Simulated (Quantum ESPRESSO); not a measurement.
# Core-hole calculation of the Ti K edge in TiZnO3 (R-3)

What does one-electron theory with a core hole give for the Ti K edge of TiZnO3 (R-3)?

Calculated with Quantum ESPRESSO 7.5; X-ray absorption near-edge structure, plane-wave PAW LDA, one-electron final states by a Lanczos continued fraction.

## Step 1: The structure

The structure is trigonal, space group R-3 (No. 148). The conventional cell has a = 5.129 Å, b = 5.129 Å, c = 14.084 Å, α = 90.00°, β = 90.00°, γ = 120.00°. Zn has 6 O at 2.05 to 2.26 Å nearest. Nearest to Ti lie 6 O at 1.89 to 2.11 Å. O has 2 Ti at 1.89 to 2.11 Å and 2 Zn at 2.05 to 2.26 Å nearest. Farther neighbours and most contacts between anions are not listed.

## Step 2: Ground state of the crystal

The ground state comes first: it tells whether the system has a gap, which decides how the excited electron is treated.

The PAW data sets are made with ld1.x, with reconstruction data.

The input, scf.in:

```
&control
   calculation='scf', prefix='x', pseudo_dir='../pp', outdir='tmp', tprnfor=.true.
/
&system
   ibrav=0, nat=10, ntyp=4, nbnd=42
   ecutwfc=47, ecutrho=360
   occupations='smearing', smearing='mv', degauss=0.015
/
&electrons
   conv_thr=1.0e-07, electron_maxstep=120
   mixing_beta=0.5
/
ATOMIC_SPECIES
Zn 1.0 Zn.lda-dn-kjpaw.UPF
Ti3 1.0 Ti.lda-nx-kjpaw.UPF
Ti 1.0 Ti.lda-nx-kjpaw.UPF
O 1.0 O.lda-n-kjpaw.UPF
CELL_PARAMETERS angstrom
  2.56460013 1.48067258 4.69462364
  -2.56460013 1.48067258 4.69462364
  0.00000000 -2.96134515 4.69462364
ATOMIC_POSITIONS crystal
Zn   0.36067600 0.36067600 0.36067600
Zn   0.63932400 0.63932400 0.63932400
Ti3  0.14560200 0.14560200 0.14560200
Ti   0.85439800 0.85439800 0.85439800
O    0.77646000 0.43677200 0.05050000
O    0.43677200 0.05050000 0.77646000
O    0.05050000 0.77646000 0.43677200
O    0.56322800 0.94950000 0.22354000
O    0.22354000 0.56322800 0.94950000
O    0.94950000 0.22354000 0.56322800
K_POINTS automatic
6 6 6 0 0 0
```

Command:

```sh
$ OMP_NUM_THREADS=1 mpirun --oversubscribe --bind-to none -np 4 pw.x -nk 4 -in scf.in > scf.out
```

The program printed:

```text
     [... banner and references ...]
using ibrav=0 with symmetry is DISCOURAGED, use correct ibrav instead

     G-vector sticks info
     --------------------

     Using Slab Decomposition

     bravais-lattice index     =            0
     lattice parameter (alat)  =      10.4891  a.u.
     unit-cell volume          =     721.8174 (a.u.)^3
     number of atoms/cell      =           10
     number of atomic types    =            4
     number of electrons       =        68.00
     number of Kohn-Sham states=           42
     kinetic-energy cutoff     =      47.0000  Ry
     charge density cutoff     =     360.0000  Ry
     scf convergence threshold =      1.0E-07
     mixing beta               =       0.5000
     number of iterations used =            8  plain     mixing
     Exchange-correlation= SLA  PZ   NOGX NOGC
                           (   1   1   0   0   0   0   0)

     celldm(1)=  10.489096  celldm(2)=   0.000000  celldm(3)=   0.000000
     celldm(4)=   0.000000  celldm(5)=   0.000000  celldm(6)=   0.000000

     crystal axes: (cart. coord. in units of alat)
               a(1) = (   0.462041   0.266759   0.845788 )
               a(2) = (  -0.462041   0.266759   0.845788 )
               a(3) = (   0.000000  -0.533519   0.845788 )

     reciprocal axes: (cart. coord. in units 2 pi/alat)
               b(1) = (  1.082155  0.624783  0.394110 )
               b(2) = ( -1.082155  0.624783  0.394110 )
               b(3) = (  0.000000 -1.249565  0.394110 )

     PseudoPot. #1 for Zn:     Pseudo is Projector augmented-wave + core cor, Zval = 12.0

     PseudoPot. #2 for Ti:     Pseudo is Projector augmented-wave + core cor, Zval =  4.0

     PseudoPot. #3 for Ti:     Pseudo is Projector augmented-wave + core cor, Zval =  4.0

     ../pp/O.lda-n-kjpaw.UPF
     Pseudo is Projector augmented-wave + core cor, Zval =  6.0
     Shape of augmentation charge: PSQ
     Using radial grid of 1095 points,  4 beta functions with:
                l(1) =   0
                l(2) =   0
                l(3) =   1
                l(4) =   1
     Q(r) pseudized with 0 coefficients

     atomic species   valence    mass     pseudopotential
     Zn               12.00     1.00000     Zn( 1.00)
     Ti3               4.00     1.00000     Ti( 1.00)
     Ti                4.00     1.00000     Ti( 1.00)
     O                 6.00     1.00000     O ( 1.00)

      3 Sym. Ops. (no inversion) found

   Cartesian axes

     site n.     atom                  positions (alat units)
         1        Zn     tau(   1) = (  -0.0000000   0.0000000   0.9151664  )
         2        Zn     tau(   2) = (  -0.0000000   0.0000000   1.6221979  )
         3        Ti3    tau(   3) = (  -0.0000000   0.0000000   0.3694453  )
         4        Ti     tau(   4) = (  -0.0000000   0.0000000   2.1679191  )
         5        O      tau(   5) = (   0.1569498   0.2966984   1.0688495  )
         6        O      tau(   6) = (   0.1784735  -0.2842717   1.0688495  )
         7        O      tau(   7) = (  -0.3354232  -0.0124267   1.0688495  )
         8        O      tau(   8) = (  -0.1784735   0.2842717   1.4685149  )
         9        O      tau(   9) = (  -0.1569498  -0.2966984   1.4685149  )
        10        O      tau(  10) = (   0.3354232   0.0124267   1.4685149  )

     number of k points=    40  Marzari-Vanderbilt smearing, width (Ry)=  0.0150
                       cart. coord. in units 2pi/alat
        k(    1) = (   0.0000000   0.0000000   0.0000000), wk =   0.0092593
        k(    2) = (   0.0000000  -0.2082609   0.0656850), wk =   0.0555556
        k(    3) = (   0.0000000  -0.4165217   0.1313699), wk =   0.0555556
        k(    4) = (  -0.0000000   0.6247826  -0.1970549), wk =   0.0277778
        k(    5) = (  -0.1803592  -0.1041304   0.1313699), wk =   0.0555556
[...]
k(   38) = (  -0.1803592  -0.7289130  -0.0656850), wk =   0.0555556
        k(   39) = (  -0.1803592  -0.5206522  -0.1313699), wk =   0.0555556
        k(   40) = (   0.7214368  -0.2082609   0.2627398), wk =   0.0555556

     Dense  grid:    83291 G-vectors     FFT dimensions: (  64,  64,  64)

     Smooth grid:    31371 G-vectors     FFT dimensions: (  45,  45,  45)

     Initial potential from superposition of free atoms

     starting charge      67.9922, renormalised to      68.0000
     Starting wfcs are   60 randomized atomic wfcs
     Checking if some PAW data can be deallocated...

     per-process dynamical memory:   101.4 Mb

     Self-consistent Calculation

     iteration #  1     ecut=    47.00 Ry     beta= 0.50
     Davidson diagonalization with overlap
     ethr =  1.00E-02,  avg # of iterations =  2.0

     total energy              =    -888.45436411 Ry
     estimated scf accuracy    <       2.97108499 Ry

     iteration #  2     ecut=    47.00 Ry     beta= 0.50
     Davidson diagonalization with overlap
     ethr =  4.37E-03,  avg # of iterations =  3.9

     total energy              =    -887.89095536 Ry
     estimated scf accuracy    <       9.64193443 Ry

     iteration #  3     ecut=    47.00 Ry     beta= 0.50
     Davidson diagonalization with overlap
     ethr =  4.37E-03,  avg # of iterations =  2.6

     total energy              =    -889.73345424 Ry
     estimated scf accuracy    <       0.31947373 Ry

     iteration #  4     ecut=    47.00 Ry     beta= 0.50
     Davidson diagonalization with overlap
     ethr =  4.70E-04,  avg # of iterations =  4.9

     total energy              =    -889.76122084 Ry
     estimated scf accuracy    <       0.22791445 Ry

     iteration #  5     ecut=    47.00 Ry     beta= 0.50
     Davidson diagonalization with overlap
     ethr =  3.35E-04,  avg # of iterations =  1.8

     total energy              =    -889.76870874 Ry
     estimated scf accuracy    <       0.02587474 Ry

[...]
total energy              =    -889.78678839 Ry
[...]
iteration # 12     ecut=    47.00 Ry     beta= 0.50
     Davidson diagonalization with overlap
     ethr =  5.20E-08,  avg # of iterations =  5.3

     total energy              =    -889.78680700 Ry
     estimated scf accuracy    <       0.00000269 Ry

     iteration # 13     ecut=    47.00 Ry     beta= 0.50
     Davidson diagonalization with overlap
     ethr =  3.95E-09,  avg # of iterations =  4.4

     total energy              =    -889.78680834 Ry
     estimated scf accuracy    <       0.00000125 Ry

     iteration # 14     ecut=    47.00 Ry     beta= 0.50
     Davidson diagonalization with overlap
     ethr =  1.83E-09,  avg # of iterations =  2.6

     End of self-consistent calculation

          k = 0.0000 0.0000 0.0000 (  3943 PWs)   bands (ev):

   -11.2540  -9.8537  -9.8537  -9.7688  -9.7236  -9.7236   0.5788   1.2021
     1.2021   1.2269   1.2269   1.5863   1.7206   1.7206   1.7232   1.7232
     1.9399   2.5371   2.7331   2.7331   3.2216   3.2216   3.2627   3.7329
     3.7329   4.0019   4.2178   4.7174   4.7174   5.6387   5.6387   5.6581
     5.9744   5.9744   9.3387   9.7902   9.7902   9.8169   9.9872   9.9872
    10.6850  12.1033

     [... bands of 39 further k-points ...]

     the Fermi energy is     7.2844 ev

!    total energy              =    -889.78680864 Ry
     total all-electron energy =    -11480.114593 Ry
     estimated scf accuracy    <       0.00000002 Ry
     smearing contrib. (-TS)   =       0.00000000 Ry
     internal energy E=F+TS    =    -889.78680864 Ry

     The total energy is F=E-TS. E is the sum of the following terms:
     one-electron contribution =    -187.77952818 Ry
     hartree contribution      =     159.13448840 Ry
     xc contribution           =    -176.94562018 Ry
     ewald contribution        =    -329.02644377 Ry
     one-center paw contrib.   =    -355.16970491 Ry

     convergence has been achieved in  14 iterations

     Forces acting on atoms (cartesian axes, Ry/au):

     atom    1 type  1   force =     0.00000000    0.00000000    0.00081985
     atom    2 type  1   force =    -0.00000000   -0.00000000   -0.00087448
     atom    3 type  2   force =    -0.00000000    0.00000000    0.00906532
     atom    4 type  3   force =     0.00000000    0.00000000   -0.00905834
     atom    5 type  4   force =    -0.00731218   -0.00145580   -0.00280629
     atom    6 type  4   force =     0.00239533    0.00706043   -0.00280629
     atom    7 type  4   force =     0.00491685   -0.00560464   -0.00280629
     atom    8 type  4   force =    -0.00238554   -0.00706572    0.00282218
     atom    9 type  4   force =     0.00731187    0.00146692    0.00282218
     atom   10 type  4   force =    -0.00492632    0.00559880    0.00282218

     Total force =     0.023384     Total SCF correction =     0.000362

     XML data file, charge density, pseudopotentials, collected wavefunctions

=------------------------------------------------------------------------------=
   JOB DONE.
=------------------------------------------------------------------------------=
```

Run time: 29 s. Hardware: 4 MPI ranks of AMD EPYC 9R45, shared host; peak memory 0.21 GiB.

Absorbing atoms carry a label of their own (element plus a letter or digit), as the spectrum program needs them as separate species.

The mesh shows a gap of 2.94 eV, so the hole is first treated in a charged cell, without the excited electron.

## Step 3: Spectrum without a core hole, Ti atom 3

This cheap baseline ignores the attraction of the hole: it shows the absorber's empty states as they are in the ground state.

The absorber has 3 O at 1.89 Å and 3 O at 2.11 Å (distorted octahedral, site symmetry 3).

The input, xspectra.in:

```
&input_xspectra
   calculation='xanes_dipole', edge='K'
   prefix='x', outdir='tmp', xiabs=2, xe0=7.5687
   xonly_plot=.false., x_save_file='xanes.sav'
   xniter=3000, xcheck_conv=20, xerror=0.005
   xcoordcrys=.false., xepsilon(1)=1, xepsilon(2)=0, xepsilon(3)=0
/
&plot
   xnepoint=413, xemin=-10, xemax=45, terminator=.true., cut_occ_states=.true.
   xgamma=0.4
/
&pseudos
   filecore='../Ti.wfc'
/
&cut_occ
   cut_desmooth=0.1, cut_stepl=0.05, cut_stepu=0.05, cut_ierror=1e-5
/
4 4 4 0 0 0
```

Command:

```sh
$ OMP_NUM_THREADS=1 mpirun --oversubscribe --bind-to none -np 4 xspectra.x -nk 4 -in xspectra.in > xspectra.out
```

The program printed:

```text
     [... banner and references ...]
Reading input_file

     calculation: xanes_dipole

     xepsilon  [cartesian coordinates]:   1.000000   0.000000   0.000000

     xonly_plot: FALSE
        => complete calculation: Lanczos + spectrum plot

     filecore (core-wavefunction file): ../Ti.wfc

     main plot parameters:
        cut_occ_states: TRUE
        gamma_mode:  constant
        -> using xgamma [eV]:  0.40
        xemin [eV]: -10.00
        xemax [eV]:  45.00
        xnepoint:  413
        xe0 [eV]:   7.568700 (energy zero read in input file)

[...]
Results of STEP 1 successfully written in x_save_file
     x_save_file name:
     ->  xanes.sav
     x_save_file version:  2

     ... End STEP 1 ...

     ... Begin STEP 2 ...

     The spectrum is calculated using the following parameters:
        xe0 [eV]:    7.5687
        the occupied states are elimintate from the spectrum
        xemin [eV]: -10.00
        xemax [eV]:  45.00
        xnepoint:  413
        constant broadening parameter [eV]:    0.400
        Core level energy [eV]:  -4966.
         (from electron binding energy of neutral atoms in X-ray data booklet)

     Cross-section successfully written in xanes.dat

     ... End STEP 2 ...

                                END JOB XSpectra
```

It took 29 s on 4 MPI ranks; peak memory 0.15 GiB.

The Ti K spectrum, Ti atom 3, no core hole (energy from the lowest empty level; intensity scaled to a mean of 1 over the first 20 eV; the points at xe0, where the cut of filled states can leave a spike, are interpolated; polarised curves are means over the symmetry-equivalent atoms):

```csv
E (eV),isotropic,ε ⊥ c,ε ∥ c
-2.00,0.02,0.02,0.02
-1.25,0.03,0.03,0.03
-0.50,0.05,0.05,0.04
0.25,0.13,0.15,0.09
1.00,0.18,0.20,0.15
1.75,0.12,0.14,0.09
2.50,0.29,0.35,0.16
3.25,0.43,0.58,0.14
4.00,0.27,0.35,0.11
4.75,0.26,0.32,0.14
5.50,0.15,0.17,0.12
6.25,0.23,0.24,0.22
7.00,0.30,0.27,0.37
7.75,0.40,0.35,0.51
8.50,0.41,0.31,0.61
9.25,0.38,0.28,0.56
10.00,0.52,0.40,0.75
10.75,0.54,0.50,0.60
11.50,1.05,1.04,1.06
12.25,1.38,1.31,1.54
13.00,1.85,1.57,2.43
13.75,1.55,1.12,2.41
14.50,1.52,1.02,2.54
15.25,1.37,0.96,2.18
16.00,1.55,1.13,2.37
16.75,1.77,1.41,2.50
17.50,2.06,2.08,2.03
18.25,3.39,3.85,2.47
19.00,2.90,3.45,1.81
19.75,2.20,2.60,1.40
20.50,2.07,2.27,1.66
21.25,1.88,1.91,1.83
22.00,1.78,1.96,1.41
22.75,1.52,1.67,1.22
23.50,1.61,1.44,1.96
24.25,1.44,1.30,1.73
25.00,1.17,1.18,1.17
25.75,1.08,1.02,1.21
26.50,1.28,1.06,1.72
27.25,1.38,1.10,1.96
28.00,1.38,1.37,1.41
28.75,1.46,1.37,1.63
29.50,1.42,1.51,1.24
30.25,1.73,2.02,1.15
31.00,1.52,1.75,1.06
31.75,1.66,1.97,1.05
```

Main maxima below 30 eV (height): 3.1 eV (0.45), 13.1 eV (1.89), 18.4 eV (3.49), 22.2 eV (1.82), 23.5 eV (1.61), 27.0 eV (1.40) and 28.4 eV (1.56). A K edge sees empty p states. The weak features of the first eV are p character mixed into the empty d bands; the main 4p edge lies above them.

## Step 4: Another broadening

The final state's lifetime shortens with energy, so measured features broaden above the edge; the saved Lanczos coefficients are redrawn with a width that grows.

The input, xspectra_plot.in:

```
&input_xspectra
   calculation='xanes_dipole', edge='K'
   prefix='x', outdir='tmp', xiabs=2, xe0=7.5687
   xonly_plot=.true., x_save_file='xanes.sav'
   xniter=3000, xcheck_conv=20, xerror=0.005
   xcoordcrys=.false., xepsilon(1)=1, xepsilon(2)=0, xepsilon(3)=0
/
&plot
   xnepoint=413, xemin=-10, xemax=45, terminator=.true., cut_occ_states=.true.
   gamma_mode='variable', gamma_energy(1)=4, gamma_energy(2)=25, gamma_value(1)=0.47, gamma_value(2)=4
/
&pseudos
   filecore='../Ti.wfc'
/
&cut_occ
   cut_desmooth=0.1, cut_stepl=0.05, cut_stepu=0.05, cut_ierror=1e-5
/
4 4 4 0 0 0
```

Command:

```sh
$ OMP_NUM_THREADS=1 xspectra.x -in xspectra_plot.in > xspectra_plot.out
```

The program printed:

```text
     [... banner and references ...]
Reading input_file
     -------------------------------------------------------------------------

     calculation: xanes_dipole

     xonly_plot: TRUE
        => only the spectrum plot

     main plot parameters:
        cut_occ_states: TRUE
        gamma_mode:  variable
        -> first, constant up to point ( 4.00, 0.47) [eV]
        -> then, linear up to point (25.00, 4.00) [eV]
        -> finally, constant up to xemax
        xemin [eV]: -10.00
        xemax [eV]:  45.00
        xnepoint:  413
[...]
xemin [eV]: -10.00
        xemax [eV]:  45.00
        xnepoint:  413
        energy-dependent broadening parameter:
         -> first, constant up to point ( 4.00, 0.47) [eV]
         -> then, linear up to point (25.00, 4.00) [eV]
         -> finally, constant up to xemax
        Core level energy [eV]:  -4966.
         (from electron binding energy of neutral atoms in X-ray data booklet)

     Cross-section successfully written in xanes.dat

     -------------------------------------------------------------------------
                                END JOB XSpectra
     -------------------------------------------------------------------------
[key lines of the parts left out:]
Fermi level [eV]:   6.0971
```

Run time: 2.3 s. Hardware: 1 MPI rank; peak memory 0.05 GiB.

With a Lorentzian half width 0.47 eV up to 4 eV, rising linearly to 4 eV at 25 eV (counted from xe0, 1.5 eV below the zero used here), the maxima are 0.9 eV (0.21), 3.1 eV (0.46) and 18.6 eV (2.04).

## Step 5: Cell without a hole, the energy reference

The photon energy needs a difference of total energies, so the cell and mesh of the coming hole run are first run without a hole.

The input, scf.in:

```
&control
   calculation='scf', prefix='x', pseudo_dir='../pp', outdir='tmp', tprnfor=.true.
/
&system
   ibrav=0, nat=10, ntyp=3, nbnd=38
   ecutwfc=47, ecutrho=360
   occupations='fixed'
/
&electrons
   conv_thr=1.0e-07, electron_maxstep=120
   mixing_beta=0.5
/
ATOMIC_SPECIES
Zn 1.0 Zn.lda-dn-kjpaw.UPF
Ti 1.0 Ti.lda-nx-kjpaw.UPF
O 1.0 O.lda-n-kjpaw.UPF
CELL_PARAMETERS angstrom
  -5.12920026 0.00000000 0.00000000
  2.56460013 -4.44201773 0.00000000
  2.56460013 1.48067258 4.69462364
ATOMIC_POSITIONS crystal
Zn   0.72135200 0.36067600 0.08202800
Zn   0.27864800 0.63932400 0.91797200
Ti   0.29120400 0.14560200 0.43680600
Ti   0.70879600 0.85439800 0.56319400
O    0.48727200 0.05050000 0.26373200
O    0.82696000 0.77646000 0.26373200
O    0.21323200 0.43677200 0.26373200
O    0.17304000 0.22354000 0.73626800
O    0.51272800 0.94950000 0.73626800
O    0.78676800 0.56322800 0.73626800
K_POINTS automatic
5 5 5 0 0 0
```

Command:

```sh
$ OMP_NUM_THREADS=1 mpirun --oversubscribe --bind-to none -np 4 pw.x -nk 4 -in scf.in > scf.out
```

The program printed:

```text
     [... banner and references ...]
[banner, memory and clock lines left out]
using ibrav=0 with symmetry is DISCOURAGED, use correct ibrav instead

     G-vector sticks info

     bravais-lattice index     =            0
     lattice parameter (alat)  =       9.6928  a.u.
     unit-cell volume          =     721.8174 (a.u.)^3
     number of atoms/cell      =           10
     number of atomic types    =            3
     number of electrons       =        68.00
[...]
Forces acting on atoms (cartesian axes, Ry/au):

     atom    1 type  1   force =    -0.00000000   -0.00000000    0.00084797
     atom    2 type  1   force =     0.00000000    0.00000000   -0.00084797
     atom    3 type  2   force =    -0.00000000   -0.00000000    0.00906164
[...]
atom    9 type  3   force =     0.00729627    0.00144207    0.00274816
     atom   10 type  3   force =    -0.00489700    0.00559772    0.00274816

     Total force =     0.023300     Total SCF correction =     0.000266

     XML data file, charge density, pseudopotentials, collected wavefunctions
[key lines of the parts left out:]
!    total energy              =    -889.78682363 Ry
convergence has been achieved in  25 iterations
```

Run time: 31 s. Hardware: 4 MPI ranks; peak memory 0.19 GiB; 2 min of CPU time.

Reference energy: -156194.916 eV with the cores included.

(Continued in part 2 of 3.)

[Banner, clock and machine lines of the logs are left out without a mark of their own.]

[Logs are printed without paths, hosts, clocks, repeated set-up lines and the standing remarks that a program may print on its own settings, such as how far it seeks lower states.]

[Hosts, paths, dates, database ids (printed as entryN), source tags and the programs' standing remarks are cut or masked in the printed files.]

[Lists of maxima count a maximum above −3 eV only where it reaches 4 % of the highest in the window and stands out from its surroundings by 2 % of it (1.5 % where it reaches 55 %); shoulders and weaker maxima are passed over, and of the rest the first, up to two pre-edge ones and the few strongest are named.]
